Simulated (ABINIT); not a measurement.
Planning a run of ABINIT 10.8.3 on GaP (P6_3mc). The input:

```
acell 3*1.0 Angstrom
rprim 
  3.841718884622 -0.000000000005 0.000000000000
  -1.920859442307 3.327026148284 0.000000000000
  0.000000000000 0.000000000000 6.332932730000
ntypat 2
znucl 31 15
natom 4
typat 1 1 2 2
xred 
  0.666666666667 0.333333333333 0.500054490000
  0.333333333333 0.666666666667 0.000054490000
  0.666666666667 0.333333333333 0.873945510000
  0.333333333333 0.666666666667 0.373945510000
pp_dirpath "pseudos"
pseudos "Ga.upf, P.upf"
ecut 45
ngkpt 3 3 2
nshiftk 1
shiftk 0 0 0
kptopt 1
chksymbreak 0
istwfk *1
occopt 1
irdwfk 1
optdriver 3
nband 87
ecuteps 4
inclvkb 2
awtr 1
symchi 1
gwcalctyp 28
mbpt_sciss 1.155 eV
nqptdm 1
qptdm 
  0 0 0
indata_prefix "in"
outdata_prefix "out"
tmpdata_prefix "tmp"
```

```sh
OMP_NUM_THREADS=1 mpirun -n 4 abinit run.abi > log
```

Q: Estimate wall time and host memory on 4 MPI ranks of Arm Neoverse V1, shared host.

It took 16 s; on shared hardware allow 8.2 s to 33 s. Peak host memory was 1 GiB.

[Paths, hosts, dates, memory and timing lines, banners, echoed tables and standing remarks are left out of the program output.]

[Logs are printed without paths, hosts, clocks, repeated set-up lines and the standing remarks that a program may print on its own settings, such as how far it seeks lower states.]

[Runs of the session that timed out or met a known fault of the program may be left out.]

[Hosts, paths, dates, database ids (printed as entryN), source tags and the programs' standing remarks are cut or masked in the printed files.]

[G0W0 gaps are taken among the corrected bands and points alone; a level outside them can change the order at an edge.]

[Where the unnamed code stands beside ABINIT at settings called matched, ABINIT's density can come from a denser mesh and the files from another edition; pairs whose starting gaps differed by over 0.03 eV were left out, so agreement reads better than it is.]
